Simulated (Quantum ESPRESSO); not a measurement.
# Energy-loss spectra of AlP at finite momentum

What would EELS show for AlP at finite q? The cell comes from an older database entry, whose edges can differ from later determinations, mostly by under a per cent.

Main program and level: Quantum ESPRESSO 7.5; DFT, PBE, plane waves with norm-conserving potentials (PseudoDojo 0.4.1), scalar-relativistic, Liouville-Lanczos linear response at finite momentum transfer.

Most raw output is cut from this account.

The database entry behind the starting cell differs from later determinations by our own check (0.1 to 0.3 % short, probably kX units), so it need not match the best structure at ambient conditions.

## Step 1: Set-up

It takes space group F-43m (No. 216, cubic). Conventional cell: a = 5.451 Å, b = 5.451 Å, c = 5.451 Å, α = 90.00°, β = 90.00°, γ = 90.00°. Nearest to P lie 4 Al at 2.36 Å. Nearest to Al lie 4 P at 2.36 Å. Farther neighbours are not listed.

## Step 2: Ground state

First the ground state: is it a metal or has it a gap?

This step: DFT, PBE, plane waves with norm-conserving potentials (PseudoDojo 0.4.1), scalar-relativistic, ground state (Quantum ESPRESSO 7.5).

The input, scf.in:

```
&control
  calculation = 'scf'
  prefix = 'x'
  outdir = './tmp'
  pseudo_dir = './'
  verbosity = 'high'
/
&system
  ibrav = 0
  nat = 2
  ntyp = 2
  ecutwfc = 70
  occupations = 'smearing'
  smearing = 'fd'
  degauss = 0.003675
  nbnd = 8
/
&electrons
  conv_thr = 1e-09
  electron_maxstep = 100
/
ATOMIC_SPECIES
  P 1.0 P.upf
  Al 1.0 Al.upf
CELL_PARAMETERS angstrom
  0.000000000000 2.725500000000 2.725500000000
  2.725500000000 0.000000000000 2.725500000000
  2.725500000000 2.725500000000 0.000000000000
ATOMIC_POSITIONS crystal
  P 0.750000000000 0.750000000000 0.750000000000
  Al 0.000000000000 0.000000000000 0.000000000000
K_POINTS automatic
  10 10 10 0 0 0
```

Command:

```console
$ mpirun -n 4 pw.x -nk 4 -in scf.in
```

It took 4.9 s on 4 MPI ranks of Arm Neoverse V1, shared host; peak memory 0.06 GiB.

Read-outs, printed or worked out from the files:

* total energy: -18.58 Ry
* gap on the k-mesh: 1.567 eV
* direct gap on the mesh: 3.326 eV

There is a gap, 1.57 eV on this mesh (points off the mesh can give less).

## Step 3: Ground state with the final occupations

With the gap or the metal settled, the ground state is repeated with the fitting occupations, and the later steps take its density.

scf.in: that of step 2 with these lines changed.

```diff
@@ -12,6 +12,3 @@
   ecutwfc = 70
-  occupations = 'smearing'
-  smearing = 'fd'
-  degauss = 0.003675
-  nbnd = 8
+  occupations = 'fixed'
 /
```

Command:

```console
$ mpirun -n 4 pw.x -nk 4 -in scf.in
```

Elapsed: 5.1 s, on 4 MPI ranks; peak memory 0.06 GiB.

## Step 4: Loss function, TDDFT

At finite momentum transfer the loss function −Im 1/ε shows plasmons and single-particle transitions.

This step: DFT, PBE, plane waves with norm-conserving potentials (PseudoDojo 0.4.1), scalar-relativistic, Liouville-Lanczos linear response at finite momentum transfer (Quantum ESPRESSO 7.5).

The input, eels.in:

```
&lr_input
  prefix = 'x'
  outdir = './tmp'
  restart = .false.
/
&lr_control
  calculator = 'lanczos'
  itermax = 400
  q1 = 0.09202
  q2 = 0.0
  q3 = 0.0
  approximation = 'TDDFT'
  pseudo_hermitian = .true.
/
```

The input, spectrum.in:

```
&lr_input
  prefix = 'x'
  outdir = './tmp'
  eels = .true.
  itermax0 = 400
  itermax = 20000
  extrapolation = 'osc'
  epsil = 0.03675
  units = 1
  start = 0.0
  end = 40
  increment = 0.08
/
```

Command:

```console
$ mpirun -n 4 turbo_eels.x -nk 4 -in eels.in
$ turbo_spectrum.x -in spectrum.in
```

It took 5.2 min on 4 MPI ranks; peak memory 0.2 GiB; 21 min of CPU time.

Numbers from this step:

| Property | Result |
| --- | --- |
| f-sum rule violated by | 13.43 % |
| centre of weight of the strongest loss peak in the window | 16.99 eV |

|q| = 0.15 Å⁻¹. The momentum lies along (1.00, 0.00, 0.00). Loss function −Im 1/ε(q,E), q = 0.15 Å⁻¹ against energy loss; read off at these points:

| energy loss (eV) | loss function −Im 1/ε(q,E), q = 0.15 Å⁻¹ |
| --- | --- |
| 0.0 | 0 |
| 1.0 | 0.00427 |
| 2.0 | 0.00905 |
| 3.0 | 0.0152 |
| 4.0 | 0.0259 |
| 5.0 | 0.0582 |
| 6.0 | 0.102 |
| 7.0 | 0.143 |
| 8.0 | 0.189 |
| 9.0 | 0.245 |
| 10.0 | 0.321 |
| 11.0 | 0.434 |
| 12.0 | 0.611 |
| 13.0 | 0.899 |
| 14.0 | 1.36 |
| 15.0 | 2.01 |
| 16.0 | 2.72 |
| 17.0 | 3.13 |
| 17.1 | 3.13 |
| 18.0 | 2.80 |
| 19.0 | 1.96 |
| 20.0 | 1.24 |
| 21.0 | 0.794 |
| 22.0 | 0.544 |
| 23.0 | 0.401 |
| 24.0 | 0.313 |
| 25.0 | 0.252 |
| 26.0 | 0.200 |
| 27.0 | 0.153 |
| 28.0 | 0.114 |
| 29.0 | 0.0854 |
| 30.0 | 0.0658 |
| 31.0 | 0.0527 |
| 32.0 | 0.0439 |
| 33.0 | 0.0378 |
| 34.0 | 0.0335 |
| 35.0 | 0.0305 |
| 36.0 | 0.0283 |
| 37.0 | 0.0265 |
| 38.0 | 0.0249 |
| 39.0 | 0.0232 |
| 40.0 | 0.0210 |

The loss function −Im 1/ε(q,E), q = 0.15 Å⁻¹ has its highest peak at 17.1 eV.

## Step 5: Loss at larger momentum

eels.in: that of step 4 with these lines changed.

```diff
@@ -8,3 +8,3 @@
   itermax = 400
-  q1 = 0.09202
+  q1 = 0.18404
   q2 = 0.0
```

spectrum.in is that of step 4.

Run time: 5.6 min. Hardware: 4 MPI ranks; peak memory 0.2 GiB.

Read-outs, printed or worked out from the files:

- f-sum rule violated by: 13.48 %
- centre of weight of the strongest loss peak in the window: 17.21 eV

|q| = 0.30 Å⁻¹. The momentum lies along (1.00, 0.00, 0.00). Loss function −Im 1/ε(q,E), q = 0.30 Å⁻¹ against energy loss; read off at these points:

energy loss (eV), loss function −Im 1/ε(q,E), q = 0.30 Å⁻¹ and a bar:
```
      0.0       0.00 
      2.0       0.01 
      4.0       0.03 
      6.0       0.10 #
      8.0       0.19 ##
     10.0       0.33 ###
     12.0       0.64 ######
     14.0       1.28 #############
     16.0       2.45 ########################
     17.4       3.00 ##############################
     18.0       2.82 ############################
     20.0       1.36 ##############
     22.0       0.61 ######
     24.0       0.33 ###
     26.0       0.20 ##
     28.0       0.11 #
     30.0       0.07 #
     32.0       0.05 
     34.0       0.04 
     36.0       0.03 
     38.0       0.03 
     40.0       0.02
```

The centre of weight of the strongest loss peak goes from 17.0 to 17.2 eV, at about the same cost.

## Step 6: Loss at larger momentum

eels.in: that of step 5 with these lines changed.

```diff
@@ -8,3 +8,3 @@
   itermax = 400
-  q1 = 0.18404
+  q1 = 0.27605
   q2 = 0.0
```

spectrum.in is that of step 5.

Run time: 5.6 min. Hardware: 4 MPI ranks; peak memory 0.2 GiB; 22 min of CPU time.

Read-outs, printed or worked out from the files:

| Quantity | Value |
| --- | --- |
| f-sum rule violated by | 13.63 % |
| centre of weight of the strongest loss peak in the window | 17.57 eV |

|q| = 0.45 Å⁻¹. The momentum lies along (1.00, 0.00, 0.00). The loss function −Im 1/ε(q,E), q = 0.45 Å⁻¹ by energy loss; read off at these points:

| energy loss (eV) | loss function −Im 1/ε(q,E), q = 0.45 Å⁻¹ |
| --- | --- |
| 0.0 | 0 |
| 1.0 | 0.00410 |
| 2.0 | 0.00869 |
| 3.0 | 0.0146 |
| 4.0 | 0.0245 |
| 5.0 | 0.0550 |
| 6.0 | 0.101 |
| 7.0 | 0.140 |
| 8.0 | 0.185 |
| 9.0 | 0.250 |
| 10.0 | 0.346 |
| 11.0 | 0.484 |
| 12.0 | 0.671 |
| 13.0 | 0.904 |
| 14.0 | 1.19 |
| 15.0 | 1.56 |
| 16.0 | 2.07 |
| 17.0 | 2.63 |
| 17.7 | 2.79 |
| 18.0 | 2.76 |
| 19.0 | 2.23 |
| 20.0 | 1.55 |
| 21.0 | 1.05 |
| 22.0 | 0.720 |
| 23.0 | 0.508 |
| 24.0 | 0.365 |
| 25.0 | 0.266 |
| 26.0 | 0.195 |
| 27.0 | 0.146 |
| 28.0 | 0.112 |
| 29.0 | 0.0885 |
| 30.0 | 0.0724 |
| 31.0 | 0.0612 |
| 32.0 | 0.0532 |
| 33.0 | 0.0470 |
| 34.0 | 0.0420 |
| 35.0 | 0.0376 |
| 36.0 | 0.0337 |
| 37.0 | 0.0302 |
| 38.0 | 0.0271 |
| 39.0 | 0.0243 |
| 40.0 | 0.0218 |

The centre of weight of the strongest loss peak goes from 17.0 to 17.6 eV, at about the same cost.

## Step 7: Loss at larger momentum

eels.in: that of step 6 with these lines changed.

```diff
@@ -8,3 +8,3 @@
   itermax = 400
-  q1 = 0.27605
+  q1 = 0.36807
   q2 = 0.0
```

spectrum.in is that of step 6.

The job ended after 5.6 min (4 MPI ranks; peak memory 0.2 GiB; 22 min of CPU time).

Read-outs, printed or worked out from the files:

```
f-sum rule violated by                                    : 13.82 %
centre of weight of the strongest loss peak in the window : 18.07 eV
```

|q| = 0.60 Å⁻¹. The momentum lies along (1.00, 0.00, 0.00). The loss function −Im 1/ε(q,E), q = 0.60 Å⁻¹ by energy loss; read off at these points:

energy loss (eV), loss function −Im 1/ε(q,E), q = 0.60 Å⁻¹ and a bar:
```
      0.0       0.00 
      1.0       0.00 
      2.0       0.01 
      3.0       0.01 
      4.0       0.02 
      5.0       0.06 #
      6.0       0.10 #
      7.0       0.14 ##
      8.0       0.18 ##
      9.0       0.25 ###
     10.0       0.35 ####
     11.0       0.50 ######
     12.0       0.70 ########
     13.0       0.89 ###########
     14.0       1.08 #############
     15.0       1.33 ################
     16.0       1.70 ####################
     17.0       2.18 ##########################
     18.0       2.49 ##############################
     18.2       2.50 ##############################
     19.0       2.31 ############################
     20.0       1.81 ######################
     21.0       1.29 ###############
     22.0       0.89 ###########
     23.0       0.60 #######
     24.0       0.41 #####
     25.0       0.29 ###
     26.0       0.21 ##
     27.0       0.15 ##
     28.0       0.12 #
     29.0       0.10 #
     30.0       0.08 #
     31.0       0.07 #
     32.0       0.06 #
     33.0       0.05 #
     34.0       0.05 #
     35.0       0.04 #
     36.0       0.04 
     37.0       0.03 
     38.0       0.03 
     39.0       0.03 
     40.0       0.02
```

The centre of weight of the strongest loss peak goes from 17.0 to 18.1 eV, at about the same cost.

## Step 8: Loss at larger momentum

eels.in: that of step 7 with these lines changed.

```diff
@@ -8,3 +8,3 @@
   itermax = 400
-  q1 = 0.36807
+  q1 = 0.46009
   q2 = 0.0
```

spectrum.in is that of step 7.

It took 5.5 min on 4 MPI ranks; peak memory 0.2 GiB; 22 min of CPU time.

This step gave:

| Property | Result |
| --- | --- |
| f-sum rule violated by | 14.08 % |
| centre of weight of the strongest loss peak in the window | 18.68 eV |

|q| = 0.75 Å⁻¹. The momentum lies along (1.00, 0.00, 0.00). Table of loss function −Im 1/ε(q,E), q = 0.75 Å⁻¹ by energy loss; read off at these points:

energy loss (eV), loss function −Im 1/ε(q,E), q = 0.75 Å⁻¹ and a bar:
```
      0.0       0.00 
      2.0       0.01 
      4.0       0.02 
      6.0       0.10 #
      8.0       0.18 ##
     10.0       0.34 #####
     12.0       0.68 #########
     14.0       1.00 ##############
     16.0       1.40 ###################
     18.0       2.08 ############################
     18.9       2.20 ##############################
     20.0       1.98 ###########################
     22.0       1.11 ###############
     24.0       0.50 #######
     26.0       0.24 ###
     28.0       0.14 ##
     30.0       0.09 #
     32.0       0.07 #
     34.0       0.06 #
     36.0       0.04 #
     38.0       0.03 
     40.0       0.02
```

The centre of weight of the strongest loss peak goes from 17.0 to 18.7 eV, at about the same cost.

## Step 9: Summary of results

- centre of weight of the strongest loss peak in the window (loss function, TDDFT, q = 0.15 per Å): 17.0 eV
- centre of weight of the strongest loss peak in the window (loss at larger momentum, q = 0.30 per Å): 17.2 eV
- centre of weight of the strongest loss peak in the window (loss at larger momentum, q = 0.45 per Å): 17.6 eV
- centre of weight of the strongest loss peak in the window (loss at larger momentum, q = 0.60 per Å): 18.1 eV
- centre of weight of the strongest loss peak in the window (loss at larger momentum, q = 0.75 per Å): 18.7 eV

**Reading.** The centre of weight of the loss peak moves most in “loss at larger momentum” (+10 %), “loss at larger momentum” (+6 %) and “loss at larger momentum” (+3 %). At q = 0.15 Å⁻¹ the loss function has distinct maxima near 17.1 eV. Heights and fine structure depend on the k-mesh and the broadening typed, and on the length of the Lanczos chain. The window ends at 40 eV, and stronger loss can lie above it. Excitons are missing, and the PBE gap shifts the onset of loss.

[Machine, clock, banner and «Message from routine» lines are left out of the logs.]

[Logs are printed without paths, hosts, clocks, repeated set-up lines and the standing remarks that a program may print on its own settings, such as how far it seeks lower states.]

[Hosts, paths, dates, database ids (printed as entryN), source tags and the programs' standing remarks are cut or masked in the printed files.]
